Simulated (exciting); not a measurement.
# Cl L₂,₃-edge absorption of Sr2NCl, all-electron BSE

Aim: the Cl L₂,₃ absorption edge of Sr2NCl with the electron–hole interaction treated explicitly, and what each term of the kernel does.

Program: exciting sodium. Level of theory: X-ray absorption, core-level Bethe-Salpeter equation, exchange and statically screened direct term, Tamm-Dancoff, all-electron LAPW+lo LDA. Results are calculated unless marked as measured.

### 1. Set-up

The structure is trigonal, space group R-3m (No. 166). The conventional cell has a = 3.889 Å, b = 3.889 Å, c = 20.898 Å, α = 90.00°, β = 90.00°, γ = 120.00°. Nearest to Sr lie 3 N at 2.61 Å and 3 Cl at 3.10 Å. Nearest to Cl lie 6 Sr at 3.10 Å. Nearest to N lie 6 Sr at 2.61 Å. Farther neighbours and most contacts between anions are not listed.

Structure file:

```
Sr Cl N
1.0
     1.94430    1.12254    6.96590
    -1.94430    1.12254    6.96590
     0.00000   -2.24508    6.96590
Sr Cl N
2 1 1
Direct
  0.76920 0.76920 0.76920
  0.23080 0.23080 0.23080
  0.00000 0.00000 0.00000
  0.50000 0.50000 0.50000
```

Differences between curves are given as r.m.s. difference over r.m.s. height.

### 2. Ground state

The species files are the program's own, with muffin-tin radii set in the input.

input.xml reads:

```
<input>
  <title>Sr2NCl</title>
  <structure speciespath="." autormt="false" epslat="1.0e-5">
    <crystal>
      <basevect>3.6741945034 2.1212971856 13.1636432091</basevect>
      <basevect>-3.6741945034 2.1212971856 13.1636432091</basevect>
      <basevect>0.0000000000 -4.2425943713 13.1636432091</basevect>
    </crystal>
    <species speciesfile="Sr.xml" rmt="2.464">
      <atom coord="0.7692000000 0.7692000000 0.7692000000"/>
      <atom coord="0.2308000000 0.2308000000 0.2308000000"/>
    </species>
    <species speciesfile="Cl.xml" rmt="2.300">
      <atom coord="0.0000000000 0.0000000000 0.0000000000"/>
    </species>
    <species speciesfile="N.xml" rmt="2.300">
      <atom coord="0.5000000000 0.5000000000 0.5000000000"/>
    </species>
  </structure>
  <groundstate do="fromscratch" xctype="LDA_PW" ngridk="3 3 3" rgkmax="7" gmaxvr="14" nempty="8" swidth="0.001" maxscl="100" epsengy="1e-5"/>
</input>
```

Run with:

```
OMP_NUM_THREADS=1 mpirun -n 4 exciting
```

Numbers of over 12 decimals in the logs are rounded to 6 here.

What it wrote:

```text
EXCITING SODIUM started
********************************************************************************
* Ground-state run starting from atomic densities                              *
********************************************************************************
+ Starting initialization                                                      +
[... lattice and species ...]
 Spin treatment                             :    spin-unpolarised
 Number of Bravais lattice symmetries       :      12
[...]
+ Self-consistent loop stopped                                                 +
 STATE.OUT is written
********************************************************************************
* Groundstate module stopped                                                   *
********************************************************************************
 Total time spent (seconds)                 :        21.15
- CAUTION! Warnings have been written in file WARNING.OUT !                    -
| EXCITING SODIUM stopped                                                      =
[key lines of the parts left out:]
Total energy                               :     -6867.18359013
Fermi energy                               :         0.19144880
```

Wall time 22 s (4 MPI ranks of Arm Neoverse V2, shared host).

The warnings file holds hints only, no warning.

The mesh shows a gap of 1.93 eV. Core levels (Dirac, from the valence top):

| atom | level | energy (eV) |
| --- | --- | --- |
| Cl | 1s1/2 | -2736.1 |
| Cl | 2s1/2 | -246.2 |
| Cl | 2p1/2 | -187.2 |
| Cl | 2p3/2 | -185.5 |

### 3. A richer basis for the empty states

Each species file gets more local orbitals, built from u and its energy derivative at 0.15 Ha and u at 0.9 Ha.

input.xml is that of step 2.

SPECIES.xml, added lines reads:

```
<lo l="L">  <!-- L = 0, 1, 2 -->
  <wf matchingOrder="0" trialEnergy="0.1500" searchE="false"/>
  <wf matchingOrder="1" trialEnergy="0.1500" searchE="false"/>
  <wf matchingOrder="0" trialEnergy="0.9000" searchE="false"/>
</lo>
```

Run with:

```
OMP_NUM_THREADS=1 mpirun -n 4 exciting
```

What it wrote:

```text
EXCITING SODIUM started
********************************************************************************
* Ground-state run starting from atomic densities                              *
********************************************************************************
+ Starting initialization                                                      +
[... lattice and species ...]
 Spin treatment                             :    spin-unpolarised
 Number of Bravais lattice symmetries       :      12
[...]
+ Self-consistent loop stopped                                                 +
 STATE.OUT is written
********************************************************************************
* Groundstate module stopped                                                   *
********************************************************************************
 Total time spent (seconds)                 :        21.39
- CAUTION! Warnings have been written in file WARNING.OUT !                    -
| EXCITING SODIUM stopped                                                      =
[key lines of the parts left out:]
Total energy                               :     -6867.18625649
Fermi energy                               :         0.19133592
```

Wall time 22 s (4 MPI ranks).

Against the first ground state the total energy moves by -18 meV an atom and the gap by -0.03 eV.

### 4. Screening, kernels and BSE for Cl atom 3

The absorber has 6 Sr at 3.10 Å (distorted octahedral, site symmetry -3m).

input.xml: that of step 3 with these lines changed.

```diff
@@ -19,3 +19,19 @@
   </structure>
-  <groundstate do="fromscratch" xctype="LDA_PW" ngridk="3 3 3" rgkmax="7" gmaxvr="14" nempty="8" swidth="0.001" maxscl="100" epsengy="1e-5"/>
+  <groundstate do="skip" xctype="LDA_PW" ngridk="3 3 3" rgkmax="7" gmaxvr="14" nempty="8" swidth="0.001" maxscl="100" epsengy="1e-5"/>
+  <xs xstype="BSE" ngridk="3 3 3" ngridq="3 3 3" vkloff="0.097 0.273 0.493" rgkmax="7" nempty="46" gqmax="3" lmaxapwwf="5" lmaxemat="3" broad="0.01654" tevout="true">
+    <energywindow intv="6.441 8.120" points="456"/>
+    <screening screentype="full" nempty="71"/>
+    <BSE xas="true" xasspecies="2" xasatom="1" xasedge="L23" bsetype="singlet" nstlxas="1 42"/>
+    <qpointset>
+      <qpoint>0 0 0</qpoint>
+    </qpointset>
+    <plan>
+      <doonly task="xsgeneigvec"/>
+      <doonly task="writepmatxs"/>
+      <doonly task="scrgeneigvec"/>
+      <doonly task="scrwritepmat"/>
+      <doonly task="screen"/>
+      <doonly task="scrcoulint"/>
+    </plan>
+  </xs>
 </input>
```

input.xml for the exchange start (cutoff and plan only) reads:

```
  gqmax="2.5"
  <plan>
    <doonly task="exccoulint"/>
  </plan>
```

input.xml for the last start (plan only) reads:

```
  <plan>
    <doonly task="bse"/>
  </plan>
```

Run with:

```
OMP_NUM_THREADS=1 mpirun -n 4 exciting
OMP_NUM_THREADS=1 mpirun -n 4 exciting
OMP_NUM_THREADS=4 exciting
```

What it wrote:

```text
| EXCITING SODIUM started for task xsgeneigvec ( 301)                          =
One-shot GS runs for BSE calculations
One-shot GS runs for k+qmt/2 grids
Info(xsgeneigvec): Generating eigenvectors for Q-point      1
Info(xsgeneigvec): Generation of eigenvectors finished
| EXCITING SODIUM started for task writepmatxs ( 320)                          =
Info(writepmatxs): Momentum matrix elements finished
| EXCITING SODIUM started for task scrgeneigvec ( 401)                         =
One-shot GS runs for BSE calculations
One-shot GS runs for k+qmt/2 grids
[...]
Info(setup_bse_block): Setting up RR part of hamiltonian
Info(setup_bse_block): Singlet spin state
Info(bse): Diagonalizing RR Hamiltonian (TDA)
Info(bse): Invoking Lapack routine ZHEEVR
      6804 eigen solutions found in the interval:
         i1=       1 i2=    6804
Info(bse): Writing excition energies and oscillator strengths to text file.
Info(makespectrum_dist): Making spectrum using formula for coupling with time reversed AR basis.
Info(makespectrum_dist): Using formalism for vanishing momentum transfer.
Info(writederived): Writing quantities derived from the macroscopic dielectric function.
Info(bselauncher): Spectrum finished for iqmt=  1
Info(bselauncher): All done for BSE type singlet
```

Wall time 27 min (4 MPI ranks).

Wall time by task: xsgeneigvec 4.1 s, writepmatxs 4.3 s, scrgeneigvec 2.9 s, scrwritepmat 2.7 s, screen 3.7 min, scrcoulint 9.4 min, exccoulint 11 min, bse 1.9 min.

The Cl L₂,₃ spectrum of Cl atom 3 (energy from the Kohn–Sham onset, core level to the lowest empty state found on the meshes used, 187.27 eV; the ground-state mesh sets it, and the shifted mesh has its lowest transition 0.01 eV above it; Im ε scaled to the maximum of the singlet run; cut below the end of the band set):

| E (eV) | isotropic | ε ⊥ c | ε ∥ c |
| --- | --- | --- | --- |
| -4.0 | 0.02 | 0.02 | 0.02 |
| -3.5 | 0.03 | 0.03 | 0.03 |
| -3.0 | 0.03 | 0.03 | 0.03 |
| -2.5 | 0.04 | 0.04 | 0.04 |
| -2.0 | 0.06 | 0.06 | 0.06 |
| -1.5 | 0.09 | 0.09 | 0.09 |
| -1.0 | 0.19 | 0.18 | 0.20 |
| -0.5 | 0.32 | 0.32 | 0.31 |
| 0.0 | 0.31 | 0.32 | 0.31 |
| 0.5 | 0.37 | 0.38 | 0.36 |
| 1.0 | 0.52 | 0.52 | 0.51 |
| 1.5 | 0.65 | 0.65 | 0.66 |
| 2.0 | 0.56 | 0.56 | 0.57 |
| 2.5 | 0.46 | 0.46 | 0.47 |
| 3.0 | 0.49 | 0.49 | 0.50 |
| 3.5 | 0.50 | 0.50 | 0.49 |
| 4.0 | 0.42 | 0.44 | 0.39 |
| 4.5 | 0.42 | 0.44 | 0.39 |
| 5.0 | 0.47 | 0.50 | 0.43 |
| 5.5 | 0.59 | 0.61 | 0.54 |
| 6.0 | 0.73 | 0.74 | 0.72 |
| 6.5 | 0.82 | 0.80 | 0.87 |
| 7.0 | 0.86 | 0.83 | 0.90 |
| 7.5 | 0.83 | 0.81 | 0.86 |
| 8.0 | 0.81 | 0.80 | 0.85 |
| 8.5 | 0.84 | 0.81 | 0.88 |
| 9.0 | 0.94 | 0.94 | 0.95 |
| 9.5 | 1.00 | 0.99 | 1.01 |
| 10.0 | 0.93 | 0.93 | 0.93 |
| 10.5 | 0.88 | 0.88 | 0.87 |
| 11.0 | 0.89 | 0.89 | 0.89 |
| 11.5 | 0.85 | 0.83 | 0.88 |
| 12.0 | 0.81 | 0.79 | 0.85 |
| 12.5 | 0.74 | 0.74 | 0.74 |
| 13.0 | 0.65 | 0.66 | 0.61 |
| 13.5 | 0.63 | 0.65 | 0.58 |
| 14.0 | 0.62 | 0.65 | 0.56 |
| 14.5 | 0.56 | 0.59 | 0.49 |
| 15.0 | 0.50 | 0.53 | 0.46 |
| 15.5 | 0.51 | 0.52 | 0.49 |
| 16.0 | 0.48 | 0.47 | 0.48 |
| 16.5 | 0.46 | 0.46 | 0.47 |
| 17.0 | 0.48 | 0.48 | 0.49 |
| 17.5 | 0.47 | 0.44 | 0.52 |
| 18.0 | 0.47 | 0.43 | 0.56 |
| 18.5 | 0.51 | 0.48 | 0.57 |
| 19.0 | 0.53 | 0.52 | 0.57 |
| 19.5 | 0.55 | 0.53 | 0.60 |
| 20.0 | 0.59 | 0.57 | 0.62 |
| 20.5 | 0.58 | 0.58 | 0.59 |

Maxima (height): 1.6 eV (0.65), 3.3 eV (0.52), 7.0 eV (0.86), 9.4 eV (1.00), 10.8 eV (0.90), 13.7 eV (0.63) and 20.2 eV (0.60); 1 lower ones aren't listed.

The Hamiltonian has 6804 rows. The lowest groups of eigenvalues and the brightest ones, on the scale above (the program counts from the shifted mesh's onset, 0.01 eV higher). Core spinors bring spin-forbidden partners, so dark means forbidden by spin or by symmetry, and the shifted mesh splits states that symmetry would keep together:

| energy (eV) | states within 10 meV | relative strength |
| --- | --- | --- |
| -0.694 | 4 | 0.85 |
| -0.615 | 4 | 0.40 |
| -0.532 | 4 | 0.82 |
| -0.269 | 4 | 0.55 |
| -0.154 | 4 | 0.037 |
| -0.122 | 4 | 0.039 |
| 9.146 | 4 | 0.64 |
| 9.333 | 8 | 0.60 |
| 9.601 | 4 | 1.00 |
| 9.994 | 6 | 0.66 |

### 5. Independent particles

input.xml: that of step 4 with these lines changed.

```diff
@@ -23,3 +23,3 @@
     <screening screentype="full" nempty="71"/>
-    <BSE xas="true" xasspecies="2" xasatom="1" xasedge="L23" bsetype="singlet" nstlxas="1 42"/>
+    <BSE xas="true" xasspecies="2" xasatom="1" xasedge="L23" bsetype="IP" nstlxas="1 42"/>
     <qpointset>
@@ -28,8 +28,3 @@
     <plan>
-      <doonly task="xsgeneigvec"/>
-      <doonly task="writepmatxs"/>
-      <doonly task="scrgeneigvec"/>
-      <doonly task="scrwritepmat"/>
-      <doonly task="screen"/>
-      <doonly task="scrcoulint"/>
+      <doonly task="bse"/>
     </plan>
```

Run with:

```
OMP_NUM_THREADS=4 exciting
```

What it wrote:

```text
| EXCITING SODIUM started for task bse ( 445)                                  =
Info(bselauncher): Init time:    0.634611
Info(bselauncher): Setting up and diagonalizing BSE Hamiltonian.
Info(bselauncher): Using momentum transfer vectors from list :   1 to  1
Info(bselauncher): Distributing qmt-points over   1 processes.
Info(bselauncher): BSE type: IP
Info(bselauncher): Momentum transfer list index: iqmt=  1
Info(bselauncher): Momentum transfer: vqmtl=   0.000   0.000   0.000
Info(bse): Inspecting occupations...
Info(setranges_modxs): Number of non-reduced k-points:       27
[...]
highest unoccupied state:  58
  Opening gap with a scissor of:      0.000/H      0.000/eV
Info(select_transitions): Number of participating transitions:    6804
Info(bse): Selecting transitions...
Info(bse):bsegap (eV):   187.280286
Info(bse): IP requested, nothing much to do
Info(bse): Writing excition energies and oscillator strengths to text file.
Info(makespectrum_dist): Making spectrum using formula for coupling with time reversed AR basis.
Info(makespectrum_dist): Using formalism for vanishing momentum transfer.
Info(writederived): Writing quantities derived from the macroscopic dielectric function.
Info(bselauncher): Spectrum finished for iqmt=  1
Info(bselauncher): All done for BSE type IP
```

The job ended after 1.5 s (4 threads).

Maxima (height): 4.2 eV (0.28), 11.9 eV (0.82), 13.4 eV (0.94) and 14.8 eV (0.91). The spectrum differs from the singlet run by 50 % r.m.s. Moving the earlier curve by +4.3 eV leaves 23 %. The highest maximum lies at 13.4 eV (0.94), against 9.4 eV (1.00).

### 6. Exchange alone

input.xml: that of step 5 with these lines changed.

```diff
@@ -23,3 +23,3 @@
     <screening screentype="full" nempty="71"/>
-    <BSE xas="true" xasspecies="2" xasatom="1" xasedge="L23" bsetype="IP" nstlxas="1 42"/>
+    <BSE xas="true" xasspecies="2" xasatom="1" xasedge="L23" bsetype="RPA" nstlxas="1 42"/>
     <qpointset>
```

Run with:

```
OMP_NUM_THREADS=4 exciting
```

What it wrote:

```text
| EXCITING SODIUM started for task bse ( 445)                                  =
Info(bselauncher): Init time:    0.633556
Info(bselauncher): Setting up and diagonalizing BSE Hamiltonian.
Info(bselauncher): Using momentum transfer vectors from list :   1 to  1
Info(bselauncher): Distributing qmt-points over   1 processes.
Info(bselauncher): BSE type: RPA
Info(bselauncher): Momentum transfer list index: iqmt=  1
Info(bselauncher): Momentum transfer: vqmtl=   0.000   0.000   0.000
Info(bse): Inspecting occupations...
Info(setranges_modxs): Number of non-reduced k-points:       27
[...]
Info(setup_bse_block): Setting up RR part of hamiltonian
Info(setup_bse_block): Using RPA approximation
Info(bse): Diagonalizing RR Hamiltonian (TDA)
Info(bse): Invoking Lapack routine ZHEEVR
      6804 eigen solutions found in the interval:
         i1=       1 i2=    6804
Info(bse): Writing excition energies and oscillator strengths to text file.
Info(makespectrum_dist): Making spectrum using formula for coupling with time reversed AR basis.
Info(makespectrum_dist): Using formalism for vanishing momentum transfer.
Info(writederived): Writing quantities derived from the macroscopic dielectric function.
Info(bselauncher): Spectrum finished for iqmt=  1
Info(bselauncher): All done for BSE type RPA
```

It took 2 min on 4 threads.

Maxima (height): 4.2 eV (0.27), 11.9 eV (0.77), 13.5 eV (0.91) and 14.9 eV (0.90). The spectrum differs from the independent-particle run by 4 % r.m.s.

### 7. Broadening

Changed against the first singlet run: half width (eV) from 0.45 to 0.11.

input.xml: that of step 6 with these lines changed.

```diff
@@ -20,6 +20,6 @@
   <groundstate do="skip" xctype="LDA_PW" ngridk="3 3 3" rgkmax="7" gmaxvr="14" nempty="8" swidth="0.001" maxscl="100" epsengy="1e-5"/>
-  <xs xstype="BSE" ngridk="3 3 3" ngridq="3 3 3" vkloff="0.097 0.273 0.493" rgkmax="7" nempty="46" gqmax="3" lmaxapwwf="5" lmaxemat="3" broad="0.01654" tevout="true">
-    <energywindow intv="6.441 8.120" points="456"/>
+  <xs xstype="BSE" ngridk="3 3 3" ngridq="3 3 3" vkloff="0.097 0.273 0.493" rgkmax="7" nempty="46" gqmax="3" lmaxapwwf="5" lmaxemat="3" broad="0.00404" tevout="true">
+    <energywindow intv="6.441 8.120" points="1246"/>
     <screening screentype="full" nempty="71"/>
-    <BSE xas="true" xasspecies="2" xasatom="1" xasedge="L23" bsetype="RPA" nstlxas="1 42"/>
+    <BSE xas="true" xasspecies="2" xasatom="1" xasedge="L23" bsetype="singlet" nstlxas="1 42"/>
     <qpointset>
```

Run with:

```
OMP_NUM_THREADS=4 exciting
```

What it wrote:

```text
| EXCITING SODIUM started for task bse ( 445)                                  =
Info(bselauncher): Init time:    0.652284
Info(bselauncher): Setting up and diagonalizing BSE Hamiltonian.
Info(bselauncher): Using momentum transfer vectors from list :   1 to  1
Info(bselauncher): Distributing qmt-points over   1 processes.
Info(bselauncher): BSE type: singlet
Info(bselauncher): Momentum transfer list index: iqmt=  1
Info(bselauncher): Momentum transfer: vqmtl=   0.000   0.000   0.000
Info(bse): Inspecting occupations...
[...]
Info(setup_bse_block): Setting up RR part of hamiltonian
Info(setup_bse_block): Singlet spin state
Info(bse): Diagonalizing RR Hamiltonian (TDA)
Info(bse): Invoking Lapack routine ZHEEVR
      6804 eigen solutions found in the interval:
         i1=       1 i2=    6804
Info(bse): Writing excition energies and oscillator strengths to text file.
Info(makespectrum_dist): Making spectrum using formula for coupling with time reversed AR basis.
Info(makespectrum_dist): Using formalism for vanishing momentum transfer.
Info(writederived): Writing quantities derived from the macroscopic dielectric function.
Info(bselauncher): Spectrum finished for iqmt=  1
Info(bselauncher): All done for BSE type singlet
```

The job ended after 2.1 min (4 threads).

The spectrum differs from the singlet run by 14 % r.m.s. The highest maximum lies at 9.6 eV (1.24), against 9.4 eV (1.00). Only the width of each line changes; the area stays. A table step wider than the lines misses their tops.

| E (eV) | first run | this run |
| --- | --- | --- |
| -4.0 | 0.02 | 0.01 |
| -3.0 | 0.03 | 0.01 |
| -2.0 | 0.06 | 0.01 |
| -1.0 | 0.19 | 0.08 |
| 0.0 | 0.31 | 0.25 |
| 1.0 | 0.52 | 0.60 |
| 2.0 | 0.56 | 0.54 |
| 3.0 | 0.49 | 0.51 |
| 4.0 | 0.42 | 0.33 |
| 5.0 | 0.47 | 0.41 |
| 6.0 | 0.73 | 0.78 |
| 7.0 | 0.86 | 0.99 |
| 8.0 | 0.81 | 0.76 |
| 9.0 | 0.94 | 1.04 |
| 10.0 | 0.93 | 1.04 |
| 11.0 | 0.89 | 1.00 |
| 12.0 | 0.81 | 0.86 |
| 13.0 | 0.65 | 0.57 |
| 14.0 | 0.62 | 0.74 |
| 15.0 | 0.50 | 0.41 |
| 16.0 | 0.48 | 0.43 |
| 17.0 | 0.48 | 0.52 |
| 18.0 | 0.47 | 0.46 |
| 19.0 | 0.53 | 0.57 |
| 20.0 | 0.59 | 0.73 |

(Continued in part 2 of 2.)

[Banner, clock and machine lines of the logs are left out without a mark of their own.]

[Logs are printed without paths, hosts, clocks, repeated set-up lines and the standing remarks that a program may print on its own settings, such as how far it seeks lower states.]

[Hosts, paths, dates, database ids (printed as entryN), source tags and the programs' standing remarks are cut or masked in the printed files.]
